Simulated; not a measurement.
Entries from a set of simulations; values are calculated unless marked as measured.

```
! title: GaAs (F-43m): from the cell to its phonons
! method: DFT PBE, scalar-relativistic, plane waves, PAW
! program: unnamed code
! settings of one run: cutoff 420 eV, 10×10×10 k-mesh, Gaussian occupations, smearing width 0.02 eV, PAW set soft 2
! cost: 3 runs, 6 s in all on 4 threads of AMD EPYC 9B45 (Zen 5), shared host (the runs of this entry)
! notes: These are harmonic frequencies at zero temperature: anharmonic shifts, linewidths and thermal expansion are left out.
! space group after relaxation (within 0.01 Å): F-43m
! volume per atom: 23.7 Å³
! gap on the k-mesh: 0.162 eV
! highest optical mode at the zone centre (no LO-TO term): 252 cm⁻¹
! lowest optical zone-centre mode: 252 cm⁻¹
! imaginary modes at Γ (the only wavevector solved): none
CELL_PARAMETERS angstrom
0.00000 2.87254 2.87254
2.87254 0.00000 2.87254
2.87254 2.87254 0.00000
ATOMIC_POSITIONS crystal
Ga 0.00000 0.00000 0.00000
As 0.25000 0.25000 0.25000
```

[Logs are printed without paths, hosts, clocks, repeated set-up lines and the standing remarks that a program may print on its own settings, such as how far it seeks lower states.]

[Hosts, paths, dates, database ids (printed as entryN), source tags and the programs' standing remarks are cut or masked in the printed files.]
